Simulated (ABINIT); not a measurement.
## A GW chain in ABINIT: TlBr (Pm-3m)

How does a plane-wave GW calculation on TlBr (Pm-3m) run from the first input to the gap?

Method: PBE and many-body steps on it, plane waves, in ABINIT 10.8.3.

### Step 1. Starting point

The structure is cubic, space group Pm-3m (No. 221). The conventional cell has a = 3.980 Å, b = 3.980 Å, c = 3.980 Å, α = 90.00°, β = 90.00°, γ = 90.00°. Nearest to Tl lie 8 Br at 3.45 Å. Br has 8 Tl at 3.45 Å nearest. Farther neighbours and most contacts between anions are not listed.

As a file:

```cif
data_structure
_symmetry_space_group_name_H-M 'Pm-3m'
_symmetry_Int_Tables_number 221
_cell_length_a 3.9800
_cell_length_b 3.9800
_cell_length_c 3.9800
_cell_angle_alpha 90.000
_cell_angle_beta 90.000
_cell_angle_gamma 90.000
_cell_volume 63.04
loop_
_atom_site_label
_atom_site_type_symbol
_atom_site_symmetry_multiplicity
_atom_site_Wyckoff_symbol
_atom_site_fract_x
_atom_site_fract_y
_atom_site_fract_z
_atom_site_occupancy
Tl1 Tl 1 a 0.00000 0.00000 0.00000 1
Br1 Br 1 b 0.50000 0.50000 0.50000 1
```

The cell and positions come from the Crystallography Open Database and are kept as given unless a step says otherwise.

### Step 2. Ground state

This step: ABINIT 10.8.3; DFT, PBE with spin-orbit coupling, plane waves, norm-conserving pseudopotentials.

The ground-state density comes first.

Contents of run.abi:

```
acell 3*1.0 Angstrom
rprim 
  3.980000000000 0.000000000000 0.000000000000
  0.000000000000 3.980000000000 0.000000000000
  0.000000000000 0.000000000000 3.980000000000
ntypat 2
znucl 81 35
natom 2
typat 1 2
xred 
  0.000000000000 0.000000000000 0.000000000000
  0.500000000000 0.500000000000 0.500000000000
pp_dirpath "pseudos"
pseudos "Tl.upf, Br.upf"
ecut 34
nspinor 2
ngkpt 4 4 4
nshiftk 1
shiftk 0 0 0
kptopt 1
chksymbreak 0
nband 48
occopt 1
tolvrs 1e-10
nstep 60
prtwf 0
optforces 0
optstress 0
indata_prefix "in"
outdata_prefix "out"
tmpdata_prefix "tmp"
```

Command:

```sh
$ OMP_NUM_THREADS=1 mpirun -n 8 abinit run.abi > log
```

Numbers of over 12 decimals in the logs are rounded to 6 here.

Output:

```text
.Version 10.8.3 of ABINIT. v10.8.2 released Aug 2026.

 Symmetries : space group Pm -3 m (#221); Bravais cP (primitive cubic)
================================================================================
 Values of the parameters that define the memory need of the present run
     intxc =       0    ionmov =       0      iscf =       7    lmnmax =      18
     lnmax =      18     mgfft =      40  mpssoang =       5    mqgrid =    3001
     natom =       2  nloc_mem =       1    nspden =       1   nspinor =       2
    nsppol =       1      nsym =      48    n1xccc =    2501    ntypat =       2
    occopt =       1   xclevel =       2
-    mband =          48        mffmem =           1         mkmem =           2
       mpw =        4068          nfft =       64000          nkpt =          10
================================================================================
  Rough estimation (10% accuracy) of disk space for files :
================================================================================

--------------------------------------------------------------------------------
------------- Echo of variables that govern the present computation ------------
--------------------------------------------------------------------------------
 -outvars: echo values of preprocessed input variables --------
            acell      1.8897261259E+00  1.8897261259E+00  1.8897261259E+00 Bohr

      chksymbreak           0
             ecut      3.40000000E+01 Hartree
-          fftalg         312

              ixc     -101130
              kpt      0.00000000E+00  0.00000000E+00  0.00000000E+00
                       2.50000000E-01  0.00000000E+00  0.00000000E+00
                       5.00000000E-01  0.00000000E+00  0.00000000E+00
                       2.50000000E-01  2.50000000E-01  0.00000000E+00
                       5.00000000E-01  2.50000000E-01  0.00000000E+00
                       5.00000000E-01  5.00000000E-01  0.00000000E+00
                       2.50000000E-01  2.50000000E-01  2.50000000E-01
                       5.00000000E-01  2.50000000E-01  2.50000000E-01
                       5.00000000E-01  5.00000000E-01  2.50000000E-01
                       5.00000000E-01  5.00000000E-01  5.00000000E-01
         kptrlatt        4    0    0      0    4    0      0    0    4
          kptrlen      3.00844399E+01
P           mkmem           2
            natom           2
            nband          48
            ngfft          40      40      40
             nkpt          10
          nspinor           2
            nstep          60
             nsym          48
           ntypat           2
              occ      1.000000  1.000000  1.000000  1.000000  1.000000  1.000000
                       1.000000  1.000000  1.000000  1.000000  1.000000  1.000000
                       1.000000  1.000000  1.000000  1.000000  1.000000  1.000000
                       1.000000  1.000000  1.000000  1.000000  1.000000  1.000000
                       1.000000  1.000000  1.000000  1.000000  1.000000  1.000000
                       1.000000  1.000000  1.000000  1.000000  1.000000  1.000000
                       1.000000  1.000000  0.000000  0.000000  0.000000  0.000000
                       0.000000  0.000000  0.000000  0.000000  0.000000  0.000000
        optforces           0
        optstress           0
            prtwf           0
            rprim      3.9800000000E+00  0.0000000000E+00  0.0000000000E+00
                       0.0000000000E+00  3.9800000000E+00  0.0000000000E+00
[...]
spgroup         221

           tolvrs      1.00000000E-10

             xred      0.0000000000E+00  0.0000000000E+00  0.0000000000E+00
[...]
znucl       81.00000   35.00000

================================================================================

 chkinp: Checking input parameters for consistency.

================================================================================
== DATASET  1 ==================================================================
-   mpi_nproc: 8, omp_nthreads: 1 (-1 if OMP is not activated)
-    --> not optimal distribution: autoparal keyword recommended in input file <--

--- !DatasetInfo
iteration_state: {dtset: 1, }
dimensions: {natom: 2, nkpt: 10, mband: 48, nsppol: 1, nspinor: 2, nspden: 1, mpw: 4068, }
cutoff_energies: {ecut:  34.0, pawecutdg:  -1.0, }
electrons: {nelect:   3.80000000E+01, charge:   0.00000000E+00, occopt:   1.00000000E+00, tsmear:   1.00000000E-02, }

 Real(R)+Recip(G) space primitive vectors, cartesian coordinates (Bohr,Bohr^-1):
 R(1)=  7.5211100  0.0000000  0.0000000  G(1)=  0.1329591  0.0000000  0.0000000
 R(2)=  0.0000000  7.5211100  0.0000000  G(2)=  0.0000000  0.1329591  0.0000000
 R(3)=  0.0000000  0.0000000  7.5211100  G(3)=  0.0000000  0.0000000  0.1329591
 Unit cell volume ucvol=  4.2544735E+02 bohr^3
 Angles (23,13,12)=  9.00000000E+01  9.00000000E+01  9.00000000E+01 degrees

 getcut: wavevector=  0.0000  0.0000  0.0000  ngfft=  40  40  40
         ecut(hartree)=     34.000   => boxcut(ratio)=   2.02616

--- Pseudopotential description ------------------------------------------------
- Tl Generated using ONCVPSP code by D. R. Hamann
- 81.00000  21.00000  180507                  znucl, zion, pspdat
12 -101130 2 -1 2130                          pspcod,pspxc,lmax,lloc,mmax
     nproj     2     4     4     0
     spin-orbit psp
        nprojso     4     4     0
  pspatm : epsatm=   25.89585144
         --- l  ekb(1:nproj) -->
[...]
1    7.636031    1.323770    0.007350    0.002786
             2    3.910244    0.556719    0.001370    0.000086
  spin-orbit 1    1.448340   -0.382073    0.091366   -0.016378
  spin-orbit 2    0.176669   -0.062355    0.016968   -0.000612
 pspatm: atomic psp has been read  and splines computed

- Br Generated using ONCVPSP code by D. R. Hamann
- 35.00000  17.00000  180506                  znucl, zion, pspdat
12 -101130 2 -1 1110                          pspcod,pspxc,lmax,lloc,mmax
     nproj     2     3     2     0
     spin-orbit psp
        nprojso     4     3     0
  pspatm : epsatm=   32.01374315
         --- l  ekb(1:nproj) -->
[...]
1    5.494348    0.996687    0.011796
             2   -9.088878   -4.053638
  spin-orbit 1    0.454428   -0.253788    0.061449   -0.000653
  spin-orbit 2    0.018228    0.011893   -0.000059
 pspatm: atomic psp has been read  and splines computed

   2.20056459E+03                                ecore*ucvol(ha*bohr**3)
--------------------------------------------------------------------------------

_setup2: Arith. and geom. avg. npw (full set) are    4030.359    4030.330

================================================================================

--- !BeginCycle
iteration_state: {dtset: 1, }
solver: {iscf: 7, nstep: 60, nline: 4, wfoptalg: 0, }
tolerances: {tolvrs: 1.00E-10, }

     iter   Etot(hartree)      deltaE(h)  residm     vres2
 ETOT  1  -327.04966240411    -3.270E+02 3.433E-01 9.802E+01
 ETOT  2  -327.29575842514    -2.461E-01 1.201E-02 8.237E+00
 ETOT  3  -327.29805267555    -2.294E-03 1.006E-03 1.844E-01
 ETOT  4  -327.29809627734    -4.360E-05 1.189E-03 7.185E-02
 ETOT  5  -327.29810565969    -9.382E-06 8.319E-04 1.867E-03
 ETOT  6  -327.29810640427    -7.446E-07 4.763E-04 5.766E-05
 ETOT  7  -327.29810641312    -8.852E-09 9.306E-04 4.982E-07
 ETOT  8  -327.29810641320    -8.060E-11 3.776E-04 1.151E-08
 ETOT  9  -327.29810641319     4.661E-12 7.426E-04 5.512E-10
 ETOT 10  -327.29810641320    -3.070E-12 3.116E-04 1.654E-11

 At SCF step   10       vres2   =  1.65E-11 < tolvrs=  1.00E-10 =>converged.

--- !ResultsGS
iteration_state: {dtset: 1, }
comment   : Summary of ground state results
lattice_vectors:
- [  7.5211100,   0.0000000,   0.0000000, ]
- [  0.0000000,   7.5211100,   0.0000000, ]
- [  0.0000000,   0.0000000,   7.5211100, ]
lattice_lengths: [   7.52111,    7.52111,    7.52111, ]
lattice_angles: [ 90.000,  90.000,  90.000, ] # degrees, (23, 13, 12)
lattice_volume:   4.2544735E+02
convergence: {deltae: -3.070E-12, res2:  1.654E-11, residm:  3.116E-04, diffor:  0.000E+00, }
etotal    :  -3.27298106E+02
entropy   :   0.00000000E+00
fermie    :   1.42286540E-01
cartesian_stress_tensor: null
pressure_GPa: null
xred      :
- [  0.0000E+00,   0.0000E+00,   0.0000E+00, Tl]
- [  5.0000E-01,   5.0000E-01,   5.0000E-01, Br]
cartesian_forces: null
force_length_stats: {min: null, max: null, mean: null, }

 Integrated electronic density in atomic spheres:
 ------------------------------------------------
 Atom  Sphere_radius  Integrated_density
    1        2.00000         17.32134534
    2        2.00000         14.18948829
================================================================================

 ----iterations are completed or convergence reached----

 Mean square residual over all n,k,spin=   17.226E-07; max=  31.164E-05
 reduced coordinates (array xred) for    2 atoms
       0.000000000000      0.000000000000      0.000000000000
       0.500000000000      0.500000000000      0.500000000000
 rms dE/dt=  0.0000E+00; max dE/dt=  0.0000E+00; dE/dt below (all hartree)
    1       0.000000000000      0.000000000000      0.000000000000
    2       0.000000000000      0.000000000000      0.000000000000

 cartesian coordinates (angstrom) at end:
    1      0.000000     0.000000     0.000000
    2      1.990000     1.990000     1.990000
 length scales=  1.889726125908  1.889726125908  1.889726125908 bohr
              =  1.000000000000  1.000000000000  1.000000000000 angstroms
 prteigrs : about to open file out_EIG
 Fermi (or HOMO) energy (hartree) =   0.14229   Average Vxc (hartree)=  -0.34840
 Eigenvalues (hartree) for nkpt=  10  k points:
 kpt#   1, nband= 48, wtk=  0.01563, kpt=  0.0000  0.0000  0.0000 (reduced coord)
  -4.45519   -4.45519   -2.99423   -2.99423   -2.25151   -2.25151   -2.25151   -2.25151
  -2.06867   -2.06867   -2.06867   -2.06867   -2.02881   -2.02881   -2.02881   -2.02881
  -2.02881   -2.02881   -0.36453   -0.36453   -0.27400   -0.27400   -0.27400   -0.27400
  -0.19503   -0.19503   -0.19503   -0.19503   -0.19066   -0.19066   -0.02908   -0.02908
   0.07843    0.07843    0.09885    0.09885    0.09885    0.09885    0.34922    0.34922
   0.39910    0.39910    0.39910    0.39910    0.42845    0.42845    0.42845    0.42845
 prteigrs : prtvol=0 or 1, do not print more k-points.

--- !EnergyTerms
iteration_state     : {dtset: 1, }
comment             : Components of total free energy in Hartree
kinetic             :  1.32560481670180E+02
hartree             :  9.20772307422467E+01
xc                  : -5.73158431364231E+01
Ewald energy        : -1.75759259554774E+02
psp_core            :  5.17235474085144E+00
local_psp           : -2.81724082184951E+02
non_local_psp       : -4.23089886903280E+01
total_energy        : -3.27298106413198E+02
total_energy_eV     : -8.90623519118771E+03
band_energy         : -4.68432866974138E+01

== END DATASET(S) ==============================================================
================================================================================

 -outvars: echo values of variables after computation  --------
           etotal     -3.2729810641E+02
            nband          48
             nkpt          10
          spgroup         221
 [... the other variables as echoed above ...]

 Calculation completed.
```

It took 65 s on 8 MPI ranks of Arm Neoverse N1, shared host; peak memory 0.63 GiB.

This step gave:

* total energy: -8906.2352 eV
* gap: 1.240 eV
* k of the valence top: 0.5, 0, 0
* k of the conduction bottom: 0.5, 0.5, 0.5
* least direct gap: 1.642 eV

The gap is indirect, with the least direct gap 0.40 eV higher.

[end of part 1 of 3]

[Paths, hosts, dates, memory and timing lines, banners, echoed tables and standing remarks are left out of the program output.]

[Logs are printed without paths, hosts, clocks, repeated set-up lines and the standing remarks that a program may print on its own settings, such as how far it seeks lower states.]

[Runs of the session that timed out or met a known fault of the program may be left out.]

[Hosts, paths, dates, database ids (printed as entryN), source tags and the programs' standing remarks are cut or masked in the printed files.]

[G0W0 gaps are taken among the corrected bands and points alone; a level outside them can change the order at an edge.]

[Where the unnamed code stands beside ABINIT at settings called matched, ABINIT's density can come from a denser mesh and the files from another edition; pairs whose starting gaps differed by over 0.03 eV were left out, so agreement reads better than it is.]
